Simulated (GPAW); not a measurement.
**Dielectric function and optical constants of PbSe (Clausthalite)**

Aim: the dielectric function of PbSe (Clausthalite), and the optical constants that follow from it.

Calculated with GPAW 26.7.0; DFT, PBE, plane-wave PAW (GPAW data sets), scalar-relativistic, RPA, optical limit.

## 1. The structure

The structure is cubic, space group Fm-3m (No. 225). The conventional cell has a = 6.121 Å, b = 6.121 Å, c = 6.121 Å, α = 90.00°, β = 90.00°, γ = 90.00°. Pb has 6 Se at 3.06 Å nearest. Nearest to Se lie 6 Pb at 3.06 Å. Farther neighbours and most contacts between anions are not listed.

Coordinates:

```cif
data_structure
_symmetry_space_group_name_H-M 'Fm-3m'
_symmetry_Int_Tables_number 225
_cell_length_a 6.1213
_cell_length_b 6.1213
_cell_length_c 6.1213
_cell_angle_alpha 90.000
_cell_angle_beta 90.000
_cell_angle_gamma 90.000
_cell_volume 229.37
loop_
_atom_site_label
_atom_site_type_symbol
_atom_site_symmetry_multiplicity
_atom_site_Wyckoff_symbol
_atom_site_fract_x
_atom_site_fract_y
_atom_site_fract_z
_atom_site_occupancy
Pb1 Pb 4 a 0.00000 0.00000 0.00000 1
Se1 Se 4 b 0.50000 0.00000 0.00000 1
```

## 2. Ground state

First the ground state: is it a metal or has it a gap?

This step: DFT, PBE, plane-wave PAW (GPAW data sets), scalar-relativistic, ground state (GPAW 26.7.0).

gs.py reads:

```python
from ase import Atoms
from ase.dft.bandgap import bandgap
from gpaw import GPAW, PW, FermiDirac

atoms = Atoms(['Pb', 'Se'],
              cell=[[0.000000000000, 3.060650000000, 3.060650000000],
                    [3.060650000000, 0.000000000000, 3.060650000000],
                    [3.060650000000, 3.060650000000, 0.000000000000]],
              scaled_positions=[[0.000000000000, 0.000000000000, 0.000000000000],
                                [0.500000000000, 0.500000000000, 0.500000000000]],
              pbc=[True, True, True])
atoms.calc = GPAW(mode=PW(500), xc='PBE', kpts={'size': (6, 6, 6), 'gamma': True},
                  occupations=FermiDirac(0.05), maxiter=150, txt='gs.txt')
print('energy (eV)', atoms.get_potential_energy())
print('Fermi level (eV)', atoms.calc.get_fermi_level())
print('valence electrons', atoms.calc.get_number_of_electrons())
print('gap (eV)', bandgap(atoms.calc, output=None)[0])
print('direct gap (eV)', bandgap(atoms.calc, direct=True, output=None)[0])
atoms.calc.write('gs.gpw')
```

On the command line:

```bash
OMP_NUM_THREADS=1 python gs.py
```

Numbers of over 12 decimals in the logs are rounded to 6 here.

Log:

```text
__  _  _
 | _ |_)|_||  |
 |__||  | ||/\| - 26.7.0

Versions:
  Python: 3.12.14
  ASE:    3.29.0
  Numpy:  2.5.5
  Scipy:  1.18.1
  Libxc:  7.0.0

Input parameters:
  mode=PW(ecut=500.0),
  kpts=MonkhorstPack(size=(6, 6, 6), gamma=True),
  maxiter=150,
  occupations=Occupations(name='fermi-dirac', width=0.05, fixmagmom=False),
  xc=XC(name='PBE')

Diagonalizing LCAO Hamiltonian
Converting LCAO to pw mode

                Se

       Pb

Atoms  # Å, Bohr magnetons
|   | symbol |        x |        y |        z |    initial magnetic moments |
| 0 |     Pb | 0.000000 | 0.000000 | 0.000000 | ( 0.0000,  0.0000,  0.0000) |
| 1 |     Se | 3.060650 | 3.060650 | 3.060650 | ( 0.0000,  0.0000,  0.0000) |

Unit cell  # Å
| periodic |        x |        y |        z |  lengths |    angles |
|      yes | 0.000000 | 3.060650 | 3.060650 | 4.328413 | 60.000000 |
|      yes | 3.060650 | 0.000000 | 3.060650 | 4.328413 | 60.000000 |
|      yes | 3.060650 | 3.060650 | 0.000000 | 4.328413 | 60.000000 |

Number of symmetries: 48
Symmetry operations  # r_c * U_cc + t_c -> r_c
|    | kind |            matrix            |
|  0 |  σ   |  1, 0, 0,  1, 0,-1,  1,-1, 0 |
|  1 |  C2  |  1, 0, 0,  1,-1, 0,  1, 0,-1 |
|  2 |  E   |  1, 0, 0,  0, 1, 0,  0, 0, 1 |
|  3 |  σ   |  1, 0, 0,  0, 0, 1,  0, 1, 0 |
|  4 |  C4  |  1, 0,-1,  1, 0, 0,  1,-1, 0 |
|  5 |  S6  |  1, 0,-1,  1,-1, 0,  1, 0, 0 |
|  6 |  σ   |  1, 0,-1,  0, 1,-1,  0, 0,-1 |
|  7 |  C3  |  1, 0,-1,  0, 0,-1,  0, 1,-1 |
|  8 |  S6  |  1,-1, 0,  1, 0, 0,  1, 0,-1 |
|  9 |  C4  |  1,-1, 0,  1, 0,-1,  1, 0, 0 |
| 10 |  C3  |  1,-1, 0,  0,-1, 1,  0,-1, 0 |
| 11 |  σ   |  1,-1, 0,  0,-1, 0,  0,-1, 1 |
| 12 |  σ   |  0, 1, 0,  1, 0, 0,  0, 0, 1 |
| 13 |  C4  |  0, 1, 0,  0, 1,-1, -1, 1, 0 |
| 14 |  C3  |  0, 1, 0,  0, 0, 1,  1, 0, 0 |
| 15 |  S6  |  0, 1, 0, -1, 1, 0,  0, 1,-1 |
| 16 |  C2  |  0, 1,-1,  1, 0,-1,  0, 0,-1 |
| 17 |  σ   |  0, 1,-1,  0, 1, 0, -1, 1, 0 |
| 18 |  S4  |  0, 1,-1,  0, 0,-1,  1, 0,-1 |
| 19 |  C4  |  0, 1,-1, -1, 1, 0,  0, 1, 0 |
| 20 |  C3  |  0, 0, 1,  1, 0, 0,  0, 1, 0 |
| 21 |  σ   |  0, 0, 1,  0, 1, 0,  1, 0, 0 |
| 22 |  S6  |  0, 0, 1,  0,-1, 1, -1, 0, 1 |
| 23 |  C4  |  0, 0, 1, -1, 0, 1,  0,-1, 1 |
| 24 |  S4  |  0, 0,-1,  1, 0,-1,  0, 1,-1 |
| 25 |  C3  |  0, 0,-1,  0, 1,-1,  1, 0,-1 |
| 26 |  C2  |  0, 0,-1,  0,-1, 0, -1, 0, 0 |
| 27 |  S6  |  0, 0,-1, -1, 0, 0,  0,-1, 0 |
| 28 |  S4  |  0,-1, 1,  1,-1, 0,  0,-1, 0 |
| 29 |  C4  |  0,-1, 1,  0, 0, 1, -1, 0, 1 |
| 30 |  C2  |  0,-1, 1,  0,-1, 0,  1,-1, 0 |
| 31 |  σ   |  0,-1, 1, -1, 0, 1,  0, 0, 1 |
| 32 |  C3  |  0,-1, 0,  1,-1, 0,  0,-1, 1 |
| 33 |  S6  |  0,-1, 0,  0, 0,-1, -1, 0, 0 |
| 34 |  S4  |  0,-1, 0,  0,-1, 1,  1,-1, 0 |
| 35 |  C2  |  0,-1, 0, -1, 0, 0,  0, 0,-1 |
| 36 |  C2  | -1, 1, 0,  0, 1, 0,  0, 1,-1 |
| 37 |  S6  | -1, 1, 0,  0, 1,-1,  0, 1, 0 |
| 38 |  S4  | -1, 1, 0, -1, 0, 1, -1, 0, 0 |
| 39 |  C3  | -1, 1, 0, -1, 0, 0, -1, 0, 1 |
| 40 |  S6  | -1, 0, 1,  0, 0, 1,  0,-1, 1 |
| 41 |  C2  | -1, 0, 1,  0,-1, 1,  0, 0, 1 |
| 42 |  C3  | -1, 0, 1, -1, 1, 0, -1, 0, 0 |
| 43 |  S4  | -1, 0, 1, -1, 0, 0, -1, 1, 0 |
| 44 |  C2  | -1, 0, 0,  0, 0,-1,  0,-1, 0 |
| 45 |  i   | -1, 0, 0,  0,-1, 0,  0, 0,-1 |
| 46 |  σ   | -1, 0, 0, -1, 1, 0, -1, 0, 1 |
| 47 |  C2  | -1, 0, 0, -1, 0, 1, -1, 1, 0 |

BZ-sampling:
  Number of BZ points: 216
  Number of IBZ points: 16

  Monkhorst-Pack size: [6, 6, 6]
  Monkhorst-Pack shift: [0.083333, 0.083333, 0.083333]

K-points  # in reciprocal-cell coordinates
|     |                                coordinates |     weight |
|   0 | (  0.00000000,   0.00000000,   0.00000000) | 0.00462963 |
|   1 | (  0.16666667,   0.16666667,   0.00000000) | 0.02777778 |
|   2 | (  0.16666667,   0.16666667,   0.16666667) | 0.03703704 |
|   3 | (  0.33333333,   0.16666667,   0.16666667) | 0.05555556 |
|   4 | (  0.33333333,   0.33333333,  -0.33333333) | 0.05555556 |
|   5 | (  0.33333333,   0.33333333,   0.00000000) | 0.02777778 |
|   6 | (  0.33333333,   0.33333333,   0.16666667) | 0.11111111 |
|   7 | (  0.33333333,   0.33333333,   0.33333333) | 0.03703704 |
|   8 | (  0.50000000,   0.33333333,  -0.33333333) | 0.11111111 |
|   9 | (  0.50000000,   0.33333333,  -0.16666667) | 0.05555556 |
| ... |                                            |            |
|  15 | (  0.50000000,   0.50000000,   0.50000000) | 0.01851852 |

Plane wave coefficients: 1470
Cutoff: 500.0 eV

Spin-components: 1 (collinear spins)
Bands:           13
Projectors:      11
Spin-degeneracy: 2
Datatype:        complex128

Parallelization:
  kpt:    1
  domain: 1
  band:   1

Density:
  Valence electrons: 20.0
  Components: 1
  Grid points: [24 24 24]
  Charge: 0.0  # |e|

Potential:
  Grid points: [24 24 24]

species:
  Pb:
    name:    Lead
    id:
    Z:       82.0
    valence: 14
    core:    68
    charge:  0.0  # [|e|]
    compensation charges:
      type: gauss
      rc: 0.38  # [Å]
      lmax: 2
    cutoffs:
      filter: 2.36  # [Å]
      core: 2.43  # [Å]
    projectors
    | kind |    occ | energy [eV] | rcut [Å] |
    |   6s |  2.000 |     -11.969 |    1.259 |
    |   6p |  2.000 |      -3.506 |    1.275 |
    |   5d | 10.000 |     -21.211 |    1.217 |
    |    s |        |      15.243 |    1.259 |
    |    p |        |      23.705 |    1.275 |
    |    d |        |       6.001 |    1.217 |

    Using partial waves for Pb as LCAO basis

  Se:
    name:    Selenium
    id:
    Z:       34.0
    valence: 6
    core:    28
    charge:  0.0  # [|e|]
    compensation charges:
      type: gauss
      rc: 0.27  # [Å]
      lmax: 2
    cutoffs:
      filter: 1.77  # [Å]
      core: 2.67  # [Å]
    projectors
    | kind |    occ | energy [eV] | rcut [Å] |
    |   4s |  2.000 |     -17.277 |    0.847 |
    |   4p |  4.000 |      -6.512 |    1.005 |
    |    s |        |       9.935 |    0.847 |
    |    p |        |      20.699 |    1.005 |
    |    d |        |       0.000 |    0.847 |

    Using partial waves for Se as LCAO basis

Reference energy: -633377.995495  # eV

eigensolver:
  PPCG
  Converge bands: occupied
  niter=2

density mixing:
  MSR1-Mixer
  Pratt-step length: 0.05
  Maximum mixing coefficient: 0.75
  Old densities: 10
  SVD Regularization: 0.005
  Good broyden scale: 1.0
  Trust region scale: 1.0
  Backstep threshold: 4.0
  History deletion threshold: 6.0
  Fourier metric: weight=20.0, sigma=0.015

occupation numbers:
  Fermi-Dirac:
    width: 0.0500  # eV

poisson solver:
  ecut: 4000.0  # eV

xc functional:
  name: PBE with 2 nearest neighbor stencil

convergence criteria:
- Maximum [total energy] change in last 3 cyles: 0.0005 eV / valence electron
- Maximum integral of absolute [dens]ity change: 0.0001 electrons / valence electron
- Maximum integral of absolute [eigenst]ate change: 4e-08 eV^2 / valence electron
maximum number of iterations: 150

SCF iterations
|iter     |      energy | eigst |  dens |
|iter:   1||   -8.643599 | -0.09 |       |
|iter:   2||   -8.586563 | -1.85 | -1.23 |
|iter:   3||   -8.394723 | -1.59 | -1.28 |
|iter:   4||   -8.395534 | -3.46 | -1.85 |
|iter:   5||   -8.396303c| -4.26 | -2.27 |
|iter:   6||   -8.396351c| -5.26 | -3.16 |
|iter:   7||   -8.396356c| -6.50 | -3.68 |
|iter:   8||   -8.396356c| -7.45c| -4.33c|

Converged in 8 steps
SCF loop duration: 5.763 s (0.720 s/step)
Energy contributions relative to reference atoms: (reference = -633377.995495)

Energy contributions:
  Kinetic:          19.907246
  Coulomb:         -20.037620
  Zero:             -0.067894
  External:          0.000000
  Xc:               -8.197571
  Entropy:          -0.001035
  Spinorbit:         0.000000
  ----------------------------
  Free energy:      -8.396874
  Extrapolated:     -8.396356

dipole moment: (-25.873335, -25.873335, -25.873335)  # |e|*Ang

Fermi level: 6.261
Eigenvalues  # (at kpt = [0.000, 0.000, 0.000])
| band index |      eig [eV] | occ [0-2] |
|          0 |       -10.722 |     2.000 |
|        ... |               |           |
|          2 |       -10.720 |     2.000 |
|          3 |       -10.720 |     2.000 |
|          4 |       -10.720 |     2.000 |
|          5 |        -7.480 |     2.000 |
|          6 |        -0.129 |     2.000 |
|          7 |         4.213 |     2.000 |
|          8 |         4.213 |     2.000 |
|          9 |         4.213 |     2.000 |
|         10 |        10.792 |     0.000 |
|         11 |        10.792 |     0.000 |
|         12 |        10.792 |     0.000 |

Gap: 0.244 eV
Transition (v -> c):
  (s=0, k=15, n=9, [0.50, 0.50, 0.50]) -> (s=0, k=15, n=10, [0.50, 0.50, 0.50])
No difference between direct/indirect transitions

--- standard output ---
energy (eV) -8.396356
Fermi level (eV) 6.261444
valence electrons 20.0
gap (eV) 0.243829
direct gap (eV) 0.243829
```

Wall time 7.4 s (1 thread of Arm Neoverse V1, shared host); peak memory 0.14 GiB.

Numbers from this step:

* energy: -8.396 eV
* Fermi energy: 6.261 eV
* gap on the k-mesh: 0.2438 eV
* direct gap on the mesh: 0.2438 eV
* electrons: 20

There is a gap, 0.24 eV on this mesh (points off the mesh can give less), so no carriers' term is needed.

## 3. Bands for the response

The response needs many more empty bands than the density does.

This step: DFT, PBE, plane-wave PAW (GPAW data sets), scalar-relativistic, bands at fixed density (GPAW 26.7.0).

nscf.py reads:

```python
from ase.dft.bandgap import bandgap
from gpaw import GPAW, FermiDirac

calc = GPAW('gs.gpw').fixed_density(kpts={'size': (10, 10, 10), 'gamma': True}, nbands=45, convergence={'bands': 39},
                                    occupations=FermiDirac(0.001), txt='nscf.txt')
print('gap (eV)', bandgap(calc, output=None)[0])
print('direct gap (eV)', bandgap(calc, direct=True, output=None)[0])
print('top band over the Fermi level (eV)', min(calc.get_eigenvalues(kpt=k)[38] for k in range(len(calc.get_ibz_k_points()))) - calc.get_fermi_level())
calc.write('full.gpw', mode='all')
```

On the command line:

```bash
OMP_NUM_THREADS=1 python nscf.py
```

Log:

```text
Diagonalizing LCAO Hamiltonian
Converting LCAO to pw mode
convergence criteria:
- Maximum integral of absolute [eigenst]ate change: 4e-08 eV^2 / valence electron
maximum number of iterations: 150

SCF iterations
|iter     |      energy | eigst |  dens |
|iter:   1||             | +3.66 |       |
|iter:   2||             | +2.27 |       |
|iter:   3||             | +1.38 |       |
|iter:   4||             | +0.48 |       |
|iter:   5||             | -0.25 |       |
|iter:   6||             | -1.01 |       |
|iter:   7||             | -1.70 |       |
|iter:   8||             | -2.45 |       |
|iter:   9||             | -3.15 |       |
|iter:  10||             | -3.91 |       |
|iter:  11||             | -4.56 |       |
|iter:  12||             | -5.20 |       |
|iter:  13||             | -5.71 |       |
|iter:  14||             | -6.18 |       |
|iter:  15||             | -6.58 |       |
|iter:  16||             | -6.99 |       |
|iter:  17||             | -7.31 |       |
|iter:  18||             | -7.61c|       |
SCF steps: 18
  __  _  _
 | _ |_)|_||  |
 |__||  | ||/\| - 26.7.0

Versions:
  Python: 3.12.14
  ASE:    3.29.0
  Numpy:  2.5.5
  Scipy:  1.18.1
  Libxc:  7.0.0

Input parameters:
  mode=PW(ecut=500.0),
  convergence={'bands': 39},
  gpts=array([24, 24, 24]),
  kpts=MonkhorstPack(size=(10, 10, 10), gamma=True),
  maxiter=150,
  nbands=45,
  occupations=Occupations(name='fermi-dirac', width=0.001, fixmagmom=False),
  parallel={},
  xc=XC(name='PBE')

--- standard output ---
gap (eV) 0.243829
direct gap (eV) 0.243829
top band over the Fermi level (eV) 29.402686
```

Run time: 1.8 min. Hardware: 1 thread; peak memory 0.21 GiB.

[end of part 1 of 2]

[Machine, clock and banner lines and Python warnings are left out of the logs.]

[Logs are printed without paths, hosts, clocks, repeated set-up lines and the standing remarks that a program may print on its own settings, such as how far it seeks lower states.]

[Hosts, paths, dates, database ids (printed as entryN), source tags and the programs' standing remarks are cut or masked in the printed files.]
